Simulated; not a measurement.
# C_Si (−2) in a 54-atom cell of SiC (F-43m)

Wanted: the geometry of C_Si at charge −2 in SiC (F-43m), and the states that it brings. We take a cell of 54 host atoms with 1 Si taken out and 1 C put in.

Method: plane-wave PAW DFT, r2SCAN; relaxation and single points of a defect supercell at fixed charge in a uniform background.

## Step 1: Starting point

The cell holds 54 atoms: 26 Si and 28 C. Its edges and angles: a = 9.242 Å, b = 9.242 Å, c = 9.242 Å, α = 60.0°, β = 60.0°, γ = 60.0°. It derives from SiC (space group F-43m). Nearest the centre at fractional (0.333, 0.667, 0.667): C35 at 0.00 Å, C18 at 1.89 Å, C30 at 1.89 Å, C36 at 1.89 Å, C34 at 1.89 Å, Si53 at 3.08 Å, Si51 at 3.08 Å, Si47 at 3.08 Å. The cell carries charge −2.

Known beforehand: the electronic dielectric constant, 7.01, and the static one, 10.34, computed on the host (DFPT, PBEsol, on the LDA cell), and a cell off the functional's own equilibrium shifts the ionic part.

The cell's shortest repeat is 9.2 Å.

The total moment is held at 2 μB.

## Step 2: Geometry, r2SCAN

Each atom starts 0.05 Å or so off its site in a random direction: a symmetric start keeps its symmetry, and would miss off-centre moves and Jahn–Teller distortions. Forces are taken on a 2×2×2 shifted mesh. The cell holds 2 electrons more than the neutral one, with a uniform background that keeps it neutral on the whole. The moment is locked at 2 μB to get this spin state; other moments, where tried, are runs of their own.

Contents of qm2_M2.relax/input.yaml:

```yaml
crystal:
  lattice:
    - [0.0, 6.53484224, 6.53484224]
    - [6.53484224, 0.0, 6.53484224]
    - [6.53484224, 6.53484224, 0.0]
  atoms:
    - { symbol: Si, position: [0.0, 0.0, 0.0] }
    - { symbol: C, position: [0.08333333, 0.08333333, 0.08333333] }
    - { symbol: Si, position: [0.0, 0.0, 0.33333333] }
    - { symbol: C, position: [0.08333333, 0.08333333, 0.41666667] }
    - { symbol: Si, position: [0.0, 0.0, 0.66666667] }
    - { symbol: C, position: [0.08333333, 0.08333333, 0.75] }
    - { symbol: Si, position: [0.0, 0.33333333, 0.0] }
    - { symbol: C, position: [0.08333333, 0.41666667, 0.08333333] }
    - { symbol: Si, position: [0.0, 0.33333333, 0.33333333] }
    - { symbol: C, position: [0.08333333, 0.41666667, 0.41666667] }
    - { symbol: Si, position: [0.0, 0.33333333, 0.66666667] }
    - { symbol: C, position: [0.08333333, 0.41666667, 0.75] }
    - { symbol: Si, position: [0.0, 0.66666667, 0.0] }
    - { symbol: C, position: [0.08333333, 0.75, 0.08333333] }
    - { symbol: Si, position: [0.0, 0.66666667, 0.33333333] }
    - { symbol: C, position: [0.08333333, 0.75, 0.41666667] }
    - { symbol: Si, position: [0.0, 0.66666667, 0.66666667] }
    - { symbol: C, position: [0.08333333, 0.75, 0.75] }
    - { symbol: Si, position: [0.33333333, 0.0, 0.0] }
    - { symbol: C, position: [0.41666667, 0.08333333, 0.08333333] }
    - { symbol: Si, position: [0.33333333, 0.0, 0.33333333] }
    - { symbol: C, position: [0.41666667, 0.08333333, 0.41666667] }
    - { symbol: Si, position: [0.33333333, 0.0, 0.66666667] }
    - { symbol: C, position: [0.41666667, 0.08333333, 0.75] }
    - { symbol: Si, position: [0.33333333, 0.33333333, 0.0] }
    - { symbol: C, position: [0.41666667, 0.41666667, 0.08333333] }
    - { symbol: Si, position: [0.33333333, 0.33333333, 0.33333333] }
    - { symbol: C, position: [0.41666667, 0.41666667, 0.41666667] }
    - { symbol: Si, position: [0.33333333, 0.33333333, 0.66666667] }
    - { symbol: C, position: [0.41666667, 0.41666667, 0.75] }
    - { symbol: Si, position: [0.33333333, 0.66666667, 0.0] }
    - { symbol: C, position: [0.41666667, 0.75, 0.08333333] }
    - { symbol: Si, position: [0.33333333, 0.66666667, 0.33333333] }
    - { symbol: C, position: [0.41666667, 0.75, 0.41666667] }
    - { symbol: C, position: [0.33333333, 0.66666667, 0.66666667] }
    - { symbol: C, position: [0.41666667, 0.75, 0.75] }
    - { symbol: Si, position: [0.66666667, 0.0, 0.0] }
    - { symbol: C, position: [0.75, 0.08333333, 0.08333333] }
    - { symbol: Si, position: [0.66666667, 0.0, 0.33333333] }
    - { symbol: C, position: [0.75, 0.08333333, 0.41666667] }
    - { symbol: Si, position: [0.66666667, 0.0, 0.66666667] }
    - { symbol: C, position: [0.75, 0.08333333, 0.75] }
    - { symbol: Si, position: [0.66666667, 0.33333333, 0.0] }
    - { symbol: C, position: [0.75, 0.41666667, 0.08333333] }
    - { symbol: Si, position: [0.66666667, 0.33333333, 0.33333333] }
    - { symbol: C, position: [0.75, 0.41666667, 0.41666667] }
    - { symbol: Si, position: [0.66666667, 0.33333333, 0.66666667] }
    - { symbol: C, position: [0.75, 0.41666667, 0.75] }
    - { symbol: Si, position: [0.66666667, 0.66666667, 0.0] }
    - { symbol: C, position: [0.75, 0.75, 0.08333333] }
    - { symbol: Si, position: [0.66666667, 0.66666667, 0.33333333] }
    - { symbol: C, position: [0.75, 0.75, 0.41666667] }
    - { symbol: Si, position: [0.66666667, 0.66666667, 0.66666667] }
    - { symbol: C, position: [0.75, 0.75, 0.75] }
  host:
    repeats: [3, 3, 3]
    atoms:
      - { symbol: Si, position: [0.0, 0.0, 0.0] }
      - { symbol: C, position: [0.25, 0.25, 0.25] }
total_charge: -2
basis:
  ecutwfc: 500
  xc_grid: 2
hamiltonian:
  xc: r2scan
kpoints:
  mp_grid: { grid: [2, 2, 2], shift: [0.5, 0.5, 0.5] }
magnetization:
  spin_polarized: true
  initial_magnetization: 2
  spin_locking: { lock_magnetization: hard }
scf:
  occupations: { method: fixed }
  max_iter: 60
output:
  forces: true
  charged_corrections:
    epsilon: 7.01
    static_epsilon: 10.34
    defect_position: [0.333333, 0.666667, 0.666667]
relax:
  f_tol: 0.02
  max_steps: 80
  random_displacement: { amplitude: 0.05, seed: 1929 }
checkpoint:
  write: "../qm2_M2.relax.run"
  compress: false
  write_wavefunctions: true
  write_every: 100000
```

On the command line:

```bash
$ dft run input.yaml --threads 4 --pin off --max-ram 7536MiB --backend cpu --events-out ev --progress --plain --runs-dir out
```

Numbers of over 12 decimals in the logs are rounded to 6 here.

Output:

```text
[... repeated set-up lines and file paths are left out, and long positions are rounded to six places ...]
Warning: This run holds its total moment fixed (magnetization.spin_locking.lock_magnetization: hard) and mixes its density by anderson or broyden (scf.mixing.algorithm, typed or taken by auto). [...]
Engine: dft, aarch64-unknown-linux-gnu
Pseudopotentials: kind: paw
Pseudopotential: Si, paw, valence charge 4, recommended cutoff 500 eV (meta_gga), Si.paw
Pseudopotential: C, paw, valence charge 4, recommended cutoff 500 eV (meta_gga), C.paw
Functional definition: r2SCAN
  parameter k0 = 0.174
  parameter k1 = 0.065
  parameter a1 = 4.9479
  exchange = r2scan_x(k0 = k0, k1 = k1, a1 = a1)
  correlation = r2scan_c
Crystal: 54 atoms, lattice volume = 558.130 Å³
Basis set: ecut = 500 eV, 14163 PW (Γ), exchange–correlation on 144×144×144 points (8 copies of the dense FFT grid, shifted against one another)
Bands: 164, of which v1, the nominal top of the filled ones, is band 109 counted from 1 (108 counted from 0)
Symmetry: 1 space group operations
k-points: 4 of 8 (time reversal used)
Non-local potential: Si, projectors of the file, l = 0: 2, l = 1: 2, l = 2: 2
Non-local potential: C, projectors of the file, l = 0: 2, l = 1: 2, l = 2: 1
PAW form: soft (Blöchl's): semilocal exchange-correlation on the pseudo side does not see the compensation charge
PAW frozen core: Si, regenerated for the run's functional (the file was generated under x = pbe(κ = 0.804, μ = 0.219515), c = pbe(β = 0.066725))
PAW frozen core: C, regenerated for the run's functional (the file was generated under x = pbe(κ = 0.804, μ = 0.219515), c = pbe(β = 0.066725))
PAW one-centre angular grid: Si, 302 points (default); XC on 160 Gauss nodes
PAW one-centre angular grid: C, 302 points (default); XC on 239 of its mesh's 2573 points in the sphere
Initial density: superposition of atomic densities (chi_scale 0.1, normalization cell)
Starting moments: Σ|m| = 2 μB on 54 of 54 sites
Initial wavefunctions: pseudopotential atomic-orbital guess
Functional: x = r2scan, c = r2scan; τ floored in thin density (d = 2e-4 eV/Å³)
SCF iter   1: F=—  HF=-23678.654544 eV  |F-HF|=—  |Δ(HF+E_count)|=         —  Δρ=7.03e-2 (↑6.82e-2 ↓7.03e-2)  dr2=1.31e2  dr2_τ=3.76e0  dr2_m=3.65e-2  M=2.000 μB ∫|m|=2.000 μB  β_m=1.20  ethr=3.10e-3  ⟨swp⟩=5.0  Hψ=4557  notcnv=0  defer=414
preconditioner: auto → Resta (q_TF=auto, 2.333 Å⁻¹)  ε∞=3.9  [insulator: Δε(μ)=0.239 eV  Ē_g=13.516 eV  n_scr=112 (ndim 8)  ℏωp=23.2 eV  f_vac=0.000  ε∞_Penn≈3.9]
spin=Collinear: Resta preconditioning applied to the charge; magnetization (m = ρ↑ − ρ↓) channel mixes plain (no charge-response kernel on spin).
SCF iter   2: F=—  HF=-23655.434010 eV  |F-HF|=—  |Δ(HF+E_count)|=    2.32e1  Δρ=4.06e-2 (↑4.04e-2 ↓4.06e-2)  dr2=4.32e1  dr2_τ=2.96e-1  dr2_m=8.07e-4  M=2.000 μB ∫|m|=2.026 μB  β_m=1.20  ethr=3.10e-3  ⟨swp⟩=3.0  Hψ=2304  notcnv=0  defer=422  κ⁻¹=1.0e0(r=1)
SCF iter   3: F=—  HF=-23647.568907 eV  |F-HF|=—  |Δ(HF+E_count)|=    7.87e0  Δρ=1.58e-2 (↑1.57e-2 ↓1.58e-2)  dr2=4.01e0  dr2_τ=1.63e-2  dr2_m=2.51e-3  M=2.000 μB ∫|m|=2.052 μB  β_m=1.20  ethr=3.10e-3  ⟨swp⟩=3.0  Hψ=2072  notcnv=0  defer=420  κ⁻¹=7.9e-2(r=2)
SCF iter   4: F=—  HF=-23647.897484 eV  |F-HF|=—  |Δ(HF+E_count)|=   3.29e-1  Δρ=1.02e-2 (↑1.02e-2 ↓1.02e-2)  dr2=1.31e0  dr2_τ=7.53e-3  dr2_m=6.31e-4  M=2.000 μB ∫|m|=2.037 μB  β_m=1.20  ethr=1.84e-3  ⟨swp⟩=3.0  Hψ=1951  notcnv=0  defer=423  κ⁻¹=4.2e-3(r=3)
SCF iter   5: F=—  HF=-23648.098119 eV  |F-HF|=—  |Δ(HF+E_count)|=   2.01e-1  Δρ=1.94e-3 (↑1.80e-3 ↓1.94e-3)  dr2=5.64e-2  dr2_τ=7.80e-4  dr2_m=1.42e-3  M=2.000 μB ∫|m|=2.027 μB  β_m=1.20  ethr=6.00e-4  ⟨swp⟩=2.5  Hψ=1705  notcnv=0  defer=419  κ⁻¹=4.2e-4(r=4)
SCF iter   6: F=—  HF=-23648.116469 eV  |F-HF|=—  |Δ(HF+E_count)|=   1.84e-2  Δρ=8.39e-4 (↑8.39e-4 ↓7.16e-4)  dr2=1.60e-2  dr2_τ=9.19e-5  dr2_m=3.44e-4  M=2.000 μB ∫|m|=2.032 μB  β_m=1.20  ethr=2.59e-5  ⟨swp⟩=2.5  Hψ=1744  notcnv=0  defer=424  κ⁻¹=3.5e-5(r=5)
SCF iter   7: F=—  HF=-23648.116283 eV  |F-HF|=—  |Δ(HF+E_count)|=   1.87e-4  Δρ=5.84e-4 (↑5.84e-4 ↓5.79e-4)  dr2=6.31e-3  dr2_τ=4.60e-5  dr2_m=4.51e-5  M=2.000 μB ∫|m|=2.030 μB  β_m=1.20  ethr=7.35e-6  ⟨swp⟩=2.9  Hψ=1618  notcnv=0  defer=424  κ⁻¹=2.9e-5(r=6)
SCF iter   8: F=—  HF=-23648.116343 eV  |F-HF|=—  |Δ(HF+E_count)|=   6.04e-5  Δρ=2.69e-4 (↑2.69e-4 ↓2.53e-4)  dr2=1.00e-3  dr2_τ=8.35e-6  dr2_m=3.51e-5  M=2.000 μB ∫|m|=2.031 μB  β_m=1.20  ethr=2.89e-6  ⟨swp⟩=2.0  Hψ=2024  notcnv=0  defer=424  κ⁻¹=2.5e-6(r=7)
SCF iter   9: F=—  HF=-23648.116548 eV  |F-HF|=—  |Δ(HF+E_count)|=   2.05e-4  Δρ=1.51e-4 (↑1.50e-4 ↓1.51e-4)  dr2=2.87e-4  dr2_τ=2.22e-6  dr2_m=1.29e-6  M=2.000 μB ∫|m|=2.031 μB  β_m=1.20  ethr=4.59e-7  ⟨swp⟩=2.0  Hψ=1739  notcnv=0  defer=424  κ⁻¹=9.9e-7(r=8)
SCF iter  10: F=—  HF=-23648.116671 eV  |F-HF|=—  |Δ(HF+E_count)|=   1.23e-4  Δρ=5.00e-5 (↑5.00e-5 ↓3.90e-5)  dr2=2.57e-5  dr2_τ=4.72e-7  dr2_m=1.85e-6  M=2.000 μB ∫|m|=2.030 μB  β_m=1.20  ethr=1.32e-7  ⟨swp⟩=2.5  Hψ=1792  notcnv=0  defer=424  κ⁻¹=1.3e-6(r=8)
SCF iter  11: F=—  HF=-23648.116689 eV  |F-HF|=—  |Δ(HF+E_count)|=   1.80e-5  Δρ=1.59e-5 (↑1.59e-5 ↓1.51e-5)  dr2=4.55e-6  dr2_τ=2.12e-8  dr2_m=5.93e-8  M=2.000 μB ∫|m|=2.030 μB  β_m=1.20  ethr=4.59e-9  ⟨swp⟩=4.0  Hψ=3613  notcnv=0  κ⁻¹=2.0e-6(r=8)
SCF iter  12: F=-23648.116687 eV  HF=-23648.116688 eV  |F-HF|=1.31e-6  |Δ(HF+E_count)|=   1.11e-6  Δρ=9.51e-6 (↑8.97e-6 ↓9.51e-6)  dr2=1.43e-6  dr2_τ=7.81e-9  dr2_m=1.86e-8  M=2.000 μB ∫|m|=2.030 μB  ethr=2.09e-9  ⟨swp⟩=3.0  Hψ=2872  notcnv=0
SCF 1 converged in 12 iterations: F = -23648.116687 eV  dr2 = 1.43e-6
  greatest PAW one-centre occupation: 0.707 electrons in one spin orbital (limit 2), on the C atom at site 34 (counted from 0), in its partial waves of l = 0
relax step   1: F+E_penalty+E_count = -23648.11668695 eV  Δ(F+E_penalty+E_count) = +0.000e0 eV  max|allowed force component| = 2.074e0 eV/Å  Δτ_max = 0.0000 Å  (12 SCF iters, dr2 threshold 1.00e-5 eV, accepted)
[... the SCF cycles and remarks between the steps are left out from here to the last step ...]
relax step   2: F+E_penalty+E_count = -23649.87705299 eV  Δ(F+E_penalty+E_count) = -1.760e0 eV  max|allowed force component| = 1.238e0 eV/Å  Δτ_max = 0.1319 Å  (8 SCF iters, dr2 threshold 1.00e-4 eV, accepted)
relax step   3: F+E_penalty+E_count = -23650.59165390 eV  Δ(F+E_penalty+E_count) = -7.146e-1 eV  max|allowed force component| = 8.956e-2 eV/Å  Δτ_max = 0.1097 Å  (7 SCF iters, dr2 threshold 9.59e-5 eV, accepted)
relax step   4: F+E_penalty+E_count = -23650.59558066 eV  Δ(F+E_penalty+E_count) = -3.927e-3 eV  max|allowed force component| = 3.679e-2 eV/Å  Δτ_max = 0.0085 Å  (8 SCF iters, dr2 threshold 5.01e-7 eV, accepted)
relax step   5: F+E_penalty+E_count = -23650.59609542 eV  Δ(F+E_penalty+E_count) = -5.148e-4 eV  max|allowed force component| = 3.281e-2 eV/Å  Δτ_max = 0.0046 Å  (9 SCF iters, accepted)
relax step   6: F+E_penalty+E_count = -23650.59583801 eV  Δ(F+E_penalty+E_count) = +2.574e-4 eV  max|allowed force component| = 4.314e-2 eV/Å  Δτ_max = 0.0044 Å  (8 SCF iters, rejected (line search))
relax step   7: F+E_penalty+E_count = -23650.59650533 eV  Δ(F+E_penalty+E_count) = -4.099e-4 eV  max|allowed force component| = 2.232e-3 eV/Å  Δτ_max = 0.0020 Å  (8 SCF iters, accepted)
SCF iter   1: F=—  HF=-23650.596507 eV  |F-HF|=—  |Δ(HF+E_count)|=         —  Δρ=8.28e-6 (↑8.28e-6 ↓8.17e-6)  dr2=1.29e-6  dr2_τ=3.36e-7  dr2_m=2.21e-8  M=2.000 μB ∫|m|=2.033 μB  β_m=1.20  ethr=4.43e-9  ⟨swp⟩=4.4  Hψ=3395  notcnv=0  defer=392
SCF iter   2: F=—  HF=-23650.596507 eV  |F-HF|=—  |Δ(HF+E_count)|=   2.03e-7  Δρ=5.84e-6 (↑5.84e-6 ↓5.72e-6)  dr2=6.47e-7  dr2_τ=1.11e-9  dr2_m=2.24e-9  M=2.000 μB ∫|m|=2.033 μB  β_m=1.20  ethr=5.94e-10  ⟨swp⟩=2.4  Hψ=2084  notcnv=0  defer=392  κ⁻¹=1.0e0(r=1)
SCF iter   3: F=—  HF=-23650.596507 eV  |F-HF|=—  |Δ(HF+E_count)|=   6.90e-8  Δρ=2.88e-6 (↑2.78e-6 ↓2.88e-6)  dr2=1.53e-7  dr2_τ=3.56e-10  dr2_m=1.60e-10  M=2.000 μB ∫|m|=2.033 μB  β_m=1.20  ethr=2.97e-10  ⟨swp⟩=2.4  Hψ=1749  notcnv=0  defer=392  κ⁻¹=2.4e-1(r=2)
SCF iter   4: F=—  HF=-23650.596507 eV  |F-HF|=—  |Δ(HF+E_count)|=   4.53e-9  Δρ=1.12e-6 (↑9.47e-7 ↓1.12e-6)  dr2=2.42e-8  dr2_τ=7.97e-11  dr2_m=2.23e-10  M=2.000 μB ∫|m|=2.033 μB  β_m=1.20  ethr=4.59e-11  ⟨swp⟩=3.2  Hψ=3146  notcnv=0  κ⁻¹=1.2e-2(r=3)
SCF iter   5: F=-23650.596507 eV  HF=-23650.596507 eV  |F-HF|=6.48e-10  |Δ(HF+E_count)|=   4.73e-9  Δρ=4.08e-7 (↑4.08e-7 ↓3.64e-7)  dr2=2.50e-9  dr2_τ=9.67e-12  dr2_m=5.47e-11  M=2.000 μB ∫|m|=2.033 μB  ethr=1.11e-11  ⟨swp⟩=3.0  Hψ=2874  notcnv=0
SCF 8 converged in 5 iterations: F = -23650.596507 eV  dr2 = 2.50e-9
relax step   8: F+E_penalty+E_count = -23650.59650699 eV  Δ(F+E_penalty+E_count) = -1.659e-6 eV  max|allowed force component| = 2.163e-3 eV/Å  Δτ_max = 0.0002 Å  (5 SCF iters, accepted)
NSCF: frozen V_eff on 4 k-points
the band table was solved once a step of the walk had ended and its energy, with any forces and stress, was formed, with the checks that follow a solve (7379 applications of the Hamiltonian). They found nothing against the state; [...]
iter 1 solved again at ethr=1.15e-12 eV; its pass at ethr=3.10e-3 eV (dr2=2.51e-9 eV) is discarded
SCF iter   1: F=—  HF=-23650.596507 eV  |F-HF|=—  |Δ(HF+E_count)|=         —  Δρ=4.07e-7 (↑4.07e-7 ↓3.64e-7)  dr2=2.50e-9  dr2_τ=9.75e-12  dr2_m=5.42e-11  M=2.000 μB ∫|m|=2.033 μB  β_m=1.20  ethr=1.15e-12  ⟨swp⟩=2.0  Hψ=4391  notcnv=0
SCF iter   2: F=-23650.596507 eV  HF=-23650.596507 eV  |F-HF|=3.38e-10  |Δ(HF+E_count)|=  6.18e-10  Δρ=2.99e-7 (↑2.99e-7 ↓2.87e-7)  dr2=1.63e-9  dr2_τ=4.49e-12  dr2_m=3.42e-12  M=2.000 μB ∫|m|=2.033 μB  ethr=1.15e-12  ⟨swp⟩=2.0  Hψ=1827  notcnv=0
SCF 9 converged in 2 iterations: F = -23650.596507 eV  dr2 = 1.63e-9
NSCF: frozen V_eff on 4 k-points
the band table was solved once a step of the walk had ended and its energy, with any forces and stress, was formed, with the checks that follow a solve (4691 applications of the Hamiltonian). They found nothing against the state; [...]
SCF converged after 2 iterations
Stability not checked: this state was not tested for a lower state beside it, because the mixer in use, unlike msr1, does not test its closes by its own steps (another_mixer; see scf.mixing.algorithm and scf.lower_state_search)
Magnetization: 2.0000 μB (110.0000 up, 108.0000 down)
Absolute magnetization: 2.0363 μB (∫|ρ↑−ρ↓|, with the PAW one-centre terms)
Spin contamination: 0.0027 ħ² per cell (⟨S²⟩ above its minimum at these occupations)
Per-site moments (μB) at R_I (Å): [(0.00802828, 0.777531), (0.005702, 0.777716), (0.00849569, 0.777716), [... 51 left out ...]
Free energy (F): -23650.596507 eV
Harris-Foulkes:  -23650.596507 eV  (|F-HF|=3.38e-10)
Internal energy: -23650.596507 eV  (E = F + TS)
E sigma→0 (E₀):  -23650.596507 eV
Fermi energy:    11.961736 (↑ 12.431700, ↓ 9.157050) eV
--- Per-component energies (eV) ---
  E_band       = 667.649495
  E_kinetic    = 3723.274163
  E_local      = -2886.718266  (includes V_loc(G=0)·N_el)
  E_nonlocal   = 1364.201382
  E_hartree    = 897.799437
  E_xc         = -2741.986917
  E_vxc        = -3233.737081  (∫ρ·V_xc dr)
  E_paw        = -16327.423643  (= ΣΔE_a)
  E_vpaw       = -248.529665  (= ΣTr[D̂ρ^β])
  E_aug_tail   = 0.000219  (compensation charges beyond the density's cutoff)
  E_vtau       = 153.559893  (kinetic-family band-sum trace: ∫τ·v_τ [+ j·A + Jᵃ·Aᵃ] dr)
  E_ewald      = -7677.061960
  E_core_change = -2.680922  (= ΣΔE_core)
  E_smearing   = -0.000000  (= −TS)
  E_closure    = 0.000000  (closes the sum)
  E_deformation_potential = -35.717742  (in the stress; not in F)
  Σ components = -23650.596507   (vs F -23650.596507, Δ=0.00e0)
--- Forces (eV/Å), atoms counted from 1 ---
  atom   1  Si    -0.00003532    -0.00021807    -0.00031966
  atom   2  C     -0.00016879    -0.00006259     0.00016414
  [... 14 atoms left out ...]
  atom  17  Si     0.00010098    -0.00004270     0.00046539
  atom  18  C     -0.00005418    -0.00012788    -0.00061638
  [... 2 atoms left out ...]
  atom  21  Si     0.00049053     0.00023914     0.00005164
  [... 7 atoms left out ...]
  atom  29  Si     0.00012806    -0.00051185    -0.00023385
  atom  30  C     -0.00011344    -0.00011489     0.00115496
  [... 2 atoms left out ...]
  atom  33  Si     0.00008765     0.00000501    -0.00034269
  atom  34  C     -0.00083017     0.00047413     0.00048404
  atom  35  C      0.00216829    -0.00066901    -0.00135949
  atom  36  C     -0.00121924     0.00010800     0.00008795
  [... 14 atoms left out ...]
  atom  51  Si    -0.00001753    -0.00031795     0.00026274
  [... 3 atoms left out ...]
  max |Σ_I F_I| component: 1.55e-3 eV/Å
--- Charged-cell corrections in eV (Makov–Payne, q = -2.000 e, ε = 10.340) ---
  F (periodic)     = -23650.596507  (uncorrected; the corrections below are reported, never added to it)
  E_corr1          = +0.977063  (monopole, q²α_M/2εL)
  F Makov-Payne    = -23649.619444  (F + E_corr1; no measured alignment; for a localised charge, not one spread in a band: unchecked)
  no potential alignment in this run, which stands beside a crystal: run the host's input off dft write-host-input, and read the two finished runs by dft place-levels (neither reads a slab, a wire or a sheet, whose cell leaves a vacuum)
--- Band table (eV; the first three rows and the last of 8) ---
  k-point 0 ↑: bands = ["-7.0060", "-6.0270", "-5.4921", "-5.0718", [... 156 left out ...] "17.9760", "17.9762", "18.1746", "18.2359"]
  k-point 1 ↑: bands = ["-6.7095", "-6.2625", "-5.8791", "-5.5679", [... 156 left out ...] "17.7483", "17.8197", "17.8688", "17.8971"]
  [... further k-points left out ...]
--- Relaxed structure (8 steps of the walk, 7 accepted, 0 SCFs on fresh bases) ---
  F+E_penalty+E_count = -23650.59650699 eV   max|allowed force component| = 2.163e-3 eV/Å
  atoms:
    - { symbol: Si, position: [-0.000112, 0.000963, -0.000348] }
    - { symbol: C, position: [0.083450, 0.084244, 0.082865] }
    [... 14 atoms left out ...]
    - { symbol: Si, position: [0.004933, 0.665875, 0.665864] }
    - { symbol: C, position: [0.108007, 0.742604, 0.741246] }
    [... 2 atoms left out ...]
    - { symbol: Si, position: [0.331778, -0.002326, 0.338208] }
    [... 7 atoms left out ...]
    - { symbol: Si, position: [0.332216, 0.339567, 0.664890] }
    - { symbol: C, position: [0.407597, 0.442636, 0.741617] }
    [... 2 atoms left out ...]
    - { symbol: Si, position: [0.331237, 0.666855, 0.338584] }
    - { symbol: C, position: [0.407958, 0.742239, 0.441660] }
    - { symbol: C, position: [0.332649, 0.667270, 0.666272] }
    - { symbol: C, position: [0.408020, 0.742665, 0.741673] }
    [... 14 atoms left out ...]
    - { symbol: Si, position: [0.663473, 0.666773, 0.338442] }
    [... 3 atoms left out ...]
```

It took 8.1 min on 4 threads of Arm Neoverse V1, shared host; peak memory 3.3 GiB; 32 min of CPU time.

(Part 1 of 2 ends here.)

[Logs are printed without paths, hosts, clocks, repeated set-up lines and the standing remarks that a program may print on its own settings, such as how far it seeks lower states.]

[Hosts, paths, dates, database ids (printed as entryN), source tags and the programs' standing remarks are cut or masked in the printed files.]

[A defect's name tells the site on which it was built; relaxed atoms can leave that site.]

[For some hosts the program warned that the k-mesh of the response run may be too coarse for force constants and the static dielectric constant; such warnings are not shown here.]
